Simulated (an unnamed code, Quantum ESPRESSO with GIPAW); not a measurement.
# BeF2: from the crystal structure to its NMR spectrum, part 2 of 2

Aim: the magnetic shielding tensor of every site in BeF2 and the field gradients at its nuclei.

Quantum ESPRESSO with GIPAW; PBEsol.

So far. Step 3 (Magnetic response): An axis of order three or more runs through Be, so two principal values coincide and the skew is ±1. In this run the largest span is that of F (site symmetry m), with principal values 340.4, 342.1 and 397.7 ppm.

### 4. Field gradients

Level of this step: DFT, PBEsol, plane-wave PAW, default files, scalar-relativistic, field gradients (unnamed code).

9Be has a quadrupole moment, which couples to the field gradient and broadens the lines. The gradient is a property of the ground-state density and needs no response; it is taken from a second code that counts the whole PAW charge. C_Q = eQV_zz/h, with Q = 0.05288 barn for 9Be.

This step: DFT, PBEsol, plane-wave PAW, default files (PAW set soft_2), scalar-relativistic, field gradients (unnamed code), on the same atoms.

input.yaml

```yaml
crystal:
  lattice:
    - [-4.2648745, 4.2648745, 4.2648745]
    - [4.2648745, -4.2648745, 4.2648745]
    - [4.2648745, 4.2648745, -4.2648745]
  atoms:
    - { symbol: F, position: [0.3840507634, 0.7086670528, 0.3840507634] }
    - { symbol: F, position: [0.6159492366, 0.0, 0.3246162894] }
    - { symbol: F, position: [0.6753837106, 0.2913329472, 0.6753837106] }
    - { symbol: F, position: [0.3246162894, 0.0, 0.6159492366] }
    - { symbol: F, position: [0.0, 0.6159492366, 0.3246162894] }
    - { symbol: F, position: [0.7086670528, 0.3840507634, 0.3840507634] }
    - { symbol: F, position: [0.0, 0.3246162894, 0.6159492366] }
    - { symbol: F, position: [0.2913329472, 0.6753837106, 0.6753837106] }
    - { symbol: F, position: [0.6159492366, 0.3246162894, 0.0] }
    - { symbol: F, position: [0.3840507634, 0.3840507634, 0.7086670528] }
    - { symbol: F, position: [0.3246162894, 0.6159492366, 0.0] }
    - { symbol: F, position: [0.6753837106, 0.6753837106, 0.2913329472] }
    - { symbol: Be, position: [0.75, 0.25, 0.5] }
    - { symbol: Be, position: [0.25, 0.75, 0.5] }
    - { symbol: Be, position: [0.25, 0.5, 0.75] }
    - { symbol: Be, position: [0.5, 0.75, 0.25] }
    - { symbol: Be, position: [0.75, 0.5, 0.25] }
    - { symbol: Be, position: [0.5, 0.25, 0.75] }
kpoints:
  mp_grid: { grid: [3, 3, 3] }
scf:
  occupations: { method: fixed }
hamiltonian:
  xc: pbesol
  pseudopotentials: { kind: paw, frozen_core: stored }
output:
  forces: false
  stress: false
  efg: { quadrupole_moments_barn: { Be: 0.05288 } }
  write_density: true
  write_potential: true
  elf: true
  volumetric_format: npy
```

Run with:

```
$ dft run input.yaml --threads 4 --pin off --max-ram 16384MiB --backend cpu --events-out ev --progress --plain --runs-dir out
```

The program printed:

```text
[... set-up, SCF cycles and energies left out ...]
--- PAW observables at the nuclei: V_zz in 10²¹ V/m², potentials from the cell's mean, atoms counted from 1 ---
  atom   1  F  V_zz =   +11.436707   η = 0.0943   by run symmetry: allowed
  atom   2  F  V_zz =   +11.436707   η = 0.0943   by run symmetry: allowed
  atom   3  F  V_zz =   +11.436707   η = 0.0943   by run symmetry: allowed
  atom   4  F  V_zz =   +11.436707   η = 0.0943   by run symmetry: allowed
  atom   5  F  V_zz =   +11.436707   η = 0.0943   by run symmetry: allowed
  atom   6  F  V_zz =   +11.436707   η = 0.0943   by run symmetry: allowed
  atom   7  F  V_zz =   +11.436707   η = 0.0943   by run symmetry: allowed
  atom   8  F  V_zz =   +11.436707   η = 0.0943   by run symmetry: allowed
  atom   9  F  V_zz =   +11.436707   η = 0.0943   by run symmetry: allowed
  atom  10  F  V_zz =   +11.436707   η = 0.0943   by run symmetry: allowed
  atom  11  F  V_zz =   +11.436707   η = 0.0943   by run symmetry: allowed
  atom  12  F  V_zz =   +11.436707   η = 0.0943   by run symmetry: allowed
  atom  13  Be V_zz =    -0.056724   η = 0.0000   by run symmetry: allowed   C_q = -0.0725 MHz
  atom  14  Be V_zz =    -0.056724   η = 0.0000   by run symmetry: allowed   C_q = -0.0725 MHz
  atom  15  Be V_zz =    -0.056724   η = 0.0000   by run symmetry: allowed   C_q = -0.0725 MHz
  atom  16  Be V_zz =    -0.056724   η = 0.0000   by run symmetry: allowed   C_q = -0.0725 MHz
  atom  17  Be V_zz =    -0.056724   η = 0.0000   by run symmetry: allowed   C_q = -0.0725 MHz
  atom  18  Be V_zz =    -0.056724   η = 0.0000   by run symmetry: allowed   C_q = -0.0725 MHz
--- Band table (eV) ---
  k-point 0: bands = ["-25.2578", "-24.8247", "-24.8247", "-24.8247", "-24.6436", "-24.6436", "-24.3990", "-24.3990", "-24.3990", "-24.3934", "-24.3934", "-24.3934", "-8.9870", "-8.9870", "-8.6556", "-8.6556", "-8.6556", "-8.0415", "-8.0415", "-8.0415", "-7.8654", "-7.8654", "-7.8654", "-6.9208", "-6.6368", "-6.6368", "-6.1461", "-6.0473", "-6.0473", "-6.0473", "-5.4808", "-5.4808", "-5.3680", "-5.3680", "-5.3680", " [...]
  k-point 1: bands = ["-25.1892", "-24.9820", "-24.8376", "-24.8271", "-24.6205", "-24.5487", "-24.4042", "-24.4027", "-24.4007", "-24.3956", "-24.3955", "-24.3913", "-9.2172", "-9.0831", "-8.7450", "-8.6363", "-8.3876", "-8.0706", "-8.0306", "-8.0073", "-7.8347", "-7.7812", "-7.6252", "-7.1436", "-6.6722", "-6.5431", "-6.2449", "-6.0485", "-5.9416", "-5.8978", "-5.5310", "-5.4415", "-5.4346", "-5.3844", "-5.2352", " [...]
  k-point 2: bands = ["-25.0843", "-25.0843", "-24.9434", "-24.6908", "-24.6908", "-24.5021", "-24.4121", "-24.4031", "-24.3976", "-24.3976", "-24.3941", "-24.3941", "-9.3044", "-8.9816", "-8.9816", "-8.5748", "-8.1692", "-8.1692", "-8.0578", "-8.0578", "-7.7784", "-7.5548", "-7.4597", "-7.4597", "-6.7050", "-6.3776", "-6.3776", "-6.1078", "-5.8221", "-5.7355", "-5.7355", "-5.3759", "-5.3533", "-5.3533", "-5.2806", " [...]
  k-point 3: bands = ["-25.1304", "-25.0196", "-24.8296", "-24.8296", "-24.7602", "-24.4320", "-24.4199", "-24.3984", "-24.3984", "-24.3980", "-24.3888", "-24.3888", "-9.4502", "-8.9213", "-8.8426", "-8.8426", "-8.0515", "-7.9856", "-7.9856", "-7.9290", "-7.8251", "-7.6676", "-7.6676", "-7.3211", "-6.8465", "-6.3187", "-6.2116", "-5.9440", "-5.8646", "-5.8646", "-5.5898", "-5.4202", "-5.4189", "-5.4056", "-5.4056", " [...]

[the lines on potentials at the nuclei are left out]
```

Elapsed: 6.2 s, on 4 threads of Arm Neoverse N1, shared host; peak memory 0.66 GiB; 18 s of CPU time.

Among nuclei of half-integer spin the second-order effect is largest for 9Be on Be (spin 3/2, C_Q -0.07 MHz): at 9.4 T it moves the centre of gravity of the MAS line by -0.042 ppm from δ_iso, and by a quarter of that at twice the field, by δ_Q = −(3/40)(C_Q/ν0)²(1 + η²/3)[I(I+1) − 3/4]/[I²(2I−1)²] × 10⁶ ppm with ν0 = 56.2 MHz.

### 5. NMR parameters by site

Spectra are read against a reference compound, and shifts rise as shieldings fall. A slope other than one corrects for the functional's tendency to overstate or understate differences of shielding.

To turn shieldings into shifts, lines fitted to measured solids are used. 19F: δ = (90.6 − σ) / 1.258, zero at CFCl3, fitted to 14 measured values, from BaF2, BaLiF3, CdF2, InF3, K3YF6, KF, LiF, MgF2 and NaF and others, with a scatter of 7.1 ppm r.m.s. (CaF2, LaF3 and ScF3 fall off this line, as semilocal functionals put their cations' empty d or f shells too low, and are left out), on σ without the shape term. Kinds of site that fitted badly were split off after the misses were seen, so the scatter is that of the points kept.

Covalently bonded atoms count as neighbours within 1.18 times the sum of their radii. Otherwise a cation's neighbours lie within 1.2 times its shortest bond (1.3 for large cations, each anion's radius taken off where they differ), and an anion's are the cations that count it.

```
site  atom no.  atoms in cell  surroundings  bonds (Å)  δ_iso (ppm)  C_Q (MHz)   η_Q
   F         1             12  bound to Be2      1.549       -214.3          -     -
  Be        13              6          BeF4      1.549            -      -0.07  0.00
```

Simulated spectrum: 19F MAS at 25 kHz, 11.7 T (468.9 MHz), lines broadened by 2 ppm; rigid lattice, with dipolar and J couplings left out. Lines over 1.5 % of the strongest (ppm: area): -161.0: 0.02, -214.3: 1.00, -267.6: 0.02. Spinning sidebands lie 53.3 ppm apart.

### 6. Outcome

```
19F shift                        : -214.3 ppm
9Be shielding without shape term : 101.74 ppm
9Be size of C_Q                  : 0.07 MHz
```

What this shows: 19F has one site (bound to Be2), with isotropic shift -214.3 ppm. No sound run at another cutoff or mesh is at hand, so convergence rests on the f-sum rule and on experience with these files. This build of gipaw.x prints that it is not audited and that its numbers are no references by themselves. It also reports spline_ps as false although the input sets it; why was not traced. The field gradients use PAW files made for PBE.

[Banner, clock, file and message-heading lines were taken out of the pw.x and gipaw.x logs.]

[Logs are printed without paths, hosts, clocks, repeated set-up lines and the standing remarks that a program may print on its own settings, such as how far it seeks lower states.]

[Hosts, paths, dates, database ids (printed as entryN), source tags and the programs' standing remarks are cut or masked in the printed files.]

[Where no reference line passes its bar on scatter, no shift is given, so a measured shift of this compound may stand uncompared.]

[This study's Quantum ESPRESSO runs used a patched development version (8.0dev).]
